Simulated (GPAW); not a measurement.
# AgO: optical spectrum from first principles

Aim: the dielectric function of AgO, and the optical constants that follow from it.

Main program and level: GPAW 26.7.0; DFT, PBE, plane-wave PAW (GPAW data sets), scalar-relativistic, RPA, optical limit.

### Step 1. Set-up

It takes space group F-43m (No. 216, cubic). The conventional cell has a = 4.816 Å, b = 4.816 Å, c = 4.816 Å, α = 90.00°, β = 90.00°, γ = 90.00°. Nearest to Ag lie 4 O at 2.09 Å. O has 4 Ag at 2.09 Å nearest. Farther neighbours and most contacts between anions are not listed.

Structure file:

```xyz
2
Lattice="0.0000 2.4080 2.4080 2.4080 0.0000 2.4080 2.4080 2.4080 0.0000" Properties=species:S:1:pos:R:3 pbc="T T T"
Ag    0.0000    0.0000    0.0000
O     3.6120    3.6120    3.6120
```

### Step 2. Bands for the response

At the fixed density, many empty bands are solved on the mesh of the response, since the spectrum sums over them.

This step: DFT, PBE, plane-wave PAW (GPAW data sets), scalar-relativistic, bands at fixed density (GPAW 26.7.0).

nscf.py

```python
from ase.dft.bandgap import bandgap
from gpaw import GPAW, FermiDirac

calc = GPAW('gs.gpw').fixed_density(kpts={'size': (16, 16, 16), 'gamma': True}, nbands=28, convergence={'bands': 22},
                                    occupations=FermiDirac(0.05), txt='nscf.txt')
print('gap (eV)', bandgap(calc, output=None)[0])
print('direct gap (eV)', bandgap(calc, direct=True, output=None)[0])
calc.write('full.gpw', mode='all')
```

On the command line:

```sh
OMP_NUM_THREADS=1 python nscf.py
```

What it wrote:

```text
Diagonalizing LCAO Hamiltonian
Converting LCAO to pw mode
convergence criteria:
- Maximum integral of absolute [eigenst]ate change: 4e-08 eV^2 / valence electron
maximum number of iterations: 150

SCF iterations
|iter     |      energy | eigst |  dens |
|iter:   1||             | +2.44 |       |
|iter:   2||             | +0.35 |       |
|iter:   3||             | -1.75 |       |
|iter:   4||             | -3.20 |       |
|iter:   5||             | -4.93 |       |
|iter:   6||             | -6.28 |       |
|iter:   7||             | -7.52c|       |
SCF steps: 7
  __  _  _
 | _ |_)|_||  |
 |__||  | ||/\| - 26.7.0

Versions:
  Python: 3.12.14
  ASE:    3.29.0
  Numpy:  2.5.5
  Scipy:  1.18.1
  Libxc:  7.0.0

Input parameters:
  mode=PW(ecut=400.0),
  convergence={'bands': 22},
  gpts=array([16, 16, 16]),
  kpts=MonkhorstPack(size=(16, 16, 16), gamma=True),
  maxiter=150,
  nbands=28,
  occupations=Occupations(name='fermi-dirac', width=0.05, fixmagmom=False),
  parallel={},
  xc=XC(name='PBE')

--- standard output ---
gap (eV) 0.0
direct gap (eV) 0.0
```

Wall time 22 s (1 thread of Arm Neoverse V2, shared host); peak memory 0.18 GiB.

### Step 3. Dielectric function, RPA

Local fields let the induced charge screen the field inside the cell, which as a rule lowers ε, most along directions where the density is uneven.

This step: DFT, PBE, plane-wave PAW (GPAW data sets), scalar-relativistic, RPA, optical limit (GPAW 26.7.0).

df.py

```python
from gpaw.response.df import DielectricFunction

df = DielectricFunction('full.gpw', frequencies={'type': 'nonlinear', 'domega0': 0.03, 'omega2': 8},
                        ecut=50,
                        eta=0.15,
                        nbands=22,
                        rate=0.2,
                        txt='df.txt')
for direction in ['x']:
    df.get_dielectric_function(xc='RPA', direction=direction, filename=f'df_{direction}.csv')
```

On the command line:

```sh
OMP_NUM_THREADS=1 python df.py
```

What it wrote:

```text
Using integrator: PointIntegrator
NonLinearFrequencyDescriptor(from 0.000 to 84.484 eV, 525 points)
Nonperiodic BCs:  [False False False]
Using integrator: PointIntegrator
NonLinearFrequencyDescriptor(from 0.000 to 84.484 eV, 525 points)
Nonperiodic BCs:  [False False False]
Using integrator: PointIntegrator

Calculating chi0 body with:
    Ground state adapter containing:
    Number of spins: 1
    Number of kpoints: 4096
    Number of irreducible kpoints: 145
    Number of completely occupied states: 9
    Number of partially occupied states: 12

    Linear response parametrization:
    q_c: [0.0, 0.0, 0.0]
    Number of frequency points: 525
    Planewave cutoff: 50.0
    Number of bands: 22
    Number of planewaves: 15
    Broadening (eta): 0.15

Integrating chi0 body.

Symmetries of q_c:
    Direct symmetries (Uq -> q): 24
    Indirect symmetries (TUq -> q): 24
In total 48 allowed symmetries.

145 groups of equivalent kpoints. 96.4599609375% reduction.

Integral kind: spectral function

Calculating chi0 optical extensions with:
    Ground state adapter containing:
    Number of spins: 1
    Number of kpoints: 4096
    Number of irreducible kpoints: 145
    Number of completely occupied states: 9
    Number of partially occupied states: 12

    Linear response parametrization:
    Number of frequency points: 525
    Planewave cutoff: 50.0
    Number of bands: 22
    Number of planewaves: 15
    Broadening (eta): 0.15
Integrating chi0 head and wings.

Symmetries of q_c:
    Direct symmetries (Uq -> q): 24
    Indirect symmetries (TUq -> q): 24
In total 48 allowed symmetries.

145 groups of equivalent kpoints. 96.4599609375% reduction.

Integral kind: spectral function wings

Calculating drude chi0 with:
    Number of frequency points:525
    Plasma frequency decay rate: 0.2 eV

    Ground state adapter containing:
    Number of spins: 1
    Number of kpoints: 4096
    Number of irreducible kpoints: 145
    Number of completely occupied states: 9
    Number of partially occupied states: 12

Symmetries of q_c:
    Direct symmetries (Uq -> q): 24
    Indirect symmetries (TUq -> q): 24
In total 48 allowed symmetries.

145 groups of equivalent kpoints. 96.4599609375% reduction.

Integral kind: intraband
Plasma frequency:
[[4.75-0.j 0.  +0.j 0.  +0.j]
 [0.  -0.j 4.75-0.j 0.  +0.j]
 [0.  -0.j 0.  +0.j 4.75-0.j]]
```

Elapsed: 5.9 s, on 1 thread; peak memory 0.22 GiB.

The Im ε, E ∥ x has structure finer than the step of the table below, so its rows give means over 0.5 eV, whole bins alone (the curve runs from 0.619 to 22.3 eV). Peaks (eV: height): 3.34: 2.67, 6.07: 2.39, 7.85: 2.75, 11.79: 2.78, 14.31: 2.22.

Sum at mesh points, not converged in k. Table of Im ε, E ∥ x by photon energy; means over each step:

photon energy (eV), Im ε, E ∥ x and a bar:
```
      1.0       19.0 ##############################
      1.5        5.5 ########
      2.0        2.6 ###
      2.5        1.6 ##
      3.0        2.1 ###
      3.5        2.6 ###
      4.0        2.0 ##
      4.5        1.3 #
      5.0        1.4 ##
      5.5        1.8 ##
      6.0        2.3 ###
      6.5        2.0 ##
      7.0        1.8 ##
      7.5        2.3 ###
      8.0        2.6 ###
      8.5        2.2 ###
      9.0        1.9 ##
      9.5        1.8 ##
     10.0        1.8 ##
     10.5        1.9 ##
     11.0        2.4 ###
     11.5        2.6 ###
     12.0        2.6 ###
     12.5        2.0 ##
     13.0        1.6 ##
     13.5        1.4 ##
     14.0        2.0 ##
     14.5        2.0 ##
     15.0        1.4 ##
     15.5        1.3 #
     16.0        1.2 #
     16.5        1.2 #
     17.0        1.3 #
     17.5        1.1 #
     18.0        0.9 #
     18.5        0.7 
     19.0        0.6 
     19.5        0.6 
     20.0        0.6 
     20.5        0.7 
     21.0        0.5 
     21.5        0.5 
     22.0        0.5
```

Values under 1 per cm are given as 1; sum at mesh points, not converged in k. Absorption coefficient, E ∥ x against photon energy:

```tsv
photon energy (eV)	absorption coefficient, E ∥ x (1/cm)
1.01	5.3e5
1.99	4.5e5
3.02	2.6e5
3.98	3.7e5
4.98	2.4e5
6.02	4.4e5
6.99	4.2e5
8.03	7.2e5
9.02	6.2e5
10.03	6.6e5
11.03	9.1e5
12.02	1.3e6
13.00	1.0e6
14.04	1.2e6
14.96	1.2e6
16.03	1.1e6
16.96	1.3e6
18.05	1.1e6
18.97	8.2e5
20.06	7.9e5
20.95	7.4e5
22.02	6.0e5
```

The Im ε, E ∥ x has structure finer than the step of the table below, so its rows give means over 0.5 eV, whole bins alone (the curve runs from 0.619 to 22.3 eV). Peaks (eV: height): without local fields 3.38: 2.81, 6.07: 2.67, 7.79: 3.07, 11.79: 3.08, 14.13: 2.60; with local fields 3.34: 2.67, 6.07: 2.39, 7.85: 2.75, 11.79: 2.78, 14.31: 2.22.

Sum at mesh points, not converged in k. Table of Im ε, E ∥ x by photon energy; means over each step:

```tsv
photon energy (eV)	without local fields	with local fields
1.0	19.3	19.0
1.5	5.57	5.45
2.0	2.70	2.62
2.5	1.67	1.61
3.0	2.16	2.07
3.5	2.70	2.57
4.0	2.06	1.99
4.5	1.33	1.27
5.0	1.52	1.45
5.5	1.98	1.80
6.0	2.55	2.27
6.5	2.23	2.00
7.0	2.06	1.84
7.5	2.63	2.33
8.0	2.83	2.59
8.5	2.35	2.20
9.0	2.03	1.92
9.5	1.94	1.83
10.0	1.88	1.75
10.5	2.09	1.91
11.0	2.71	2.44
11.5	2.89	2.59
12.0	2.87	2.61
12.5	2.19	1.98
13.0	1.80	1.55
13.5	1.76	1.43
14.0	2.44	2.00
14.5	2.14	1.99
15.0	1.53	1.45
15.5	1.35	1.26
16.0	1.30	1.20
16.5	1.35	1.24
17.0	1.30	1.28
17.5	1.06	1.11
18.0	0.855	0.888
18.5	0.761	0.711
19.0	0.655	0.611
19.5	0.628	0.632
20.0	0.608	0.637
20.5	0.630	0.660
21.0	0.531	0.550
21.5	0.476	0.483
22.0	0.475	0.460
```

Sum at mesh points, not converged in k. The loss function −Im 1/ε at q → 0, E ∥ x by energy loss; read off at these points:

energy loss (eV), loss function −Im 1/ε at q → 0, E ∥ x and a bar:
```
     1.00       0.02 
     1.50       0.04 
     2.00       0.10 ##
     2.50       0.44 ##########
     2.74       0.66 ###############
     3.00       0.39 #########
     3.50       0.36 ########
     4.00       0.48 ###########
     4.16       0.56 #############
     4.50       0.39 #########
     5.00       0.24 #####
     5.50       0.20 ####
     6.00       0.23 #####
     6.50       0.29 ######
     7.00       0.24 #####
     7.50       0.24 #####
     8.00       0.29 ######
     8.50       0.32 #######
     9.00       0.38 ########
     9.50       0.39 #########
    10.00       0.29 ######
    10.50       0.27 ######
    11.00       0.28 ######
    11.50       0.32 #######
    12.00       0.37 ########
    12.50       0.51 ###########
    13.00       0.59 #############
    13.25       0.61 ##############
    13.50       0.53 ############
    14.00       0.39 #########
    14.50       0.49 ###########
    15.00       0.69 ################
    15.50       0.76 #################
    16.00       0.75 #################
    16.50       0.73 ################
    17.00       0.75 #################
    17.50       0.89 ####################
    18.00       1.12 ##########################
    18.50       1.27 #############################
    18.74       1.31 ##############################
    19.00       1.23 ############################
    19.50       0.99 ######################
    20.00       0.96 ######################
    20.50       0.98 ######################
    20.82       1.10 #########################
    21.00       1.02 #######################
    21.50       0.97 ######################
    22.00       0.69 ################
```

The reflectivity at normal incidence, E ∥ x has structure finer than the step of the table below, so its rows give means over 1 eV, whole bins alone (the curve runs from 0.619 to 22.3 eV). Peaks (eV: height): 12.3: 18.8, 14.6: 19.4.

Sum at mesh points, not converged in k. Reflectivity at normal incidence, E ∥ x against photon energy; means over each step:

```tsv
photon energy (eV)	reflectivity at normal incidence, E ∥ x (%)
2	64.5
3	17.9
4	13.1
5	7.28
6	11.4
7	10.1
8	13.4
9	11.1
10	9.00
11	12.9
12	17.5
13	12.7
14	12.6
15	16.0
16	11.2
17	12.7
18	13.8
19	8.10
20	5.69
21	5.41
```

From ε follow the optical constants at some laser and lamp lines:

```tsv
wavelength (nm)	n	k	R (%)	1/α
1550	2.49	6.349	81.0	19 nm
800	0.75	3.126	76.7	20 nm
450	0.90	0.849	16.8	42 nm
405	1.32	0.871	14.0	37 nm
365	1.34	0.990	17.0	29 nm
248	1.49	0.482	7.3	41 nm
193	1.49	0.695	10.8	22 nm
```

In reflection the computed colour is yellow: x = 0.399, y = 0.429, luminous reflectivity 57 %.

### Step 4. Outcome

In words: At this level (PBE, RPA) AgO is a metal. The mesh is too coarse to trust the carriers' weight, the reflectivity or the colour to better than tens of per cent. In reflection the computed colour is yellow: x = 0.399, y = 0.429, luminous reflectivity 57 %. The carriers' damping of 0.2 eV is typed, not computed; it shapes the response at the lowest energies. The run has no spin polarisation; magnetic order or correlation, untested here, could change the spectrum. The curves end at 22 eV, about where the summed bands run out. In this version of GPAW the matrix elements of the optical limit are incomplete, which can lower ε − 1 by up to a tenth where first-row anions or d states rule, and shift it by more in d metals. GPAW's carrier term has the form −ωp²/(ω + i·rate)², which damps like twice the rate and fails at low energy, so the curves leave the lowest energies out. The sum runs over mesh points 0.14 Å⁻¹ apart with no interpolation, so peaks are partly noise of the mesh, and the Drude plasma energy, a sum over the Fermi surface, isn't converged.

[Machine, clock and banner lines and Python warnings are left out of the logs.]

[Logs are printed without paths, hosts, clocks, repeated set-up lines and the standing remarks that a program may print on its own settings, such as how far it seeks lower states.]

[Hosts, paths, dates, database ids (printed as entryN), source tags and the programs' standing remarks are cut or masked in the printed files.]
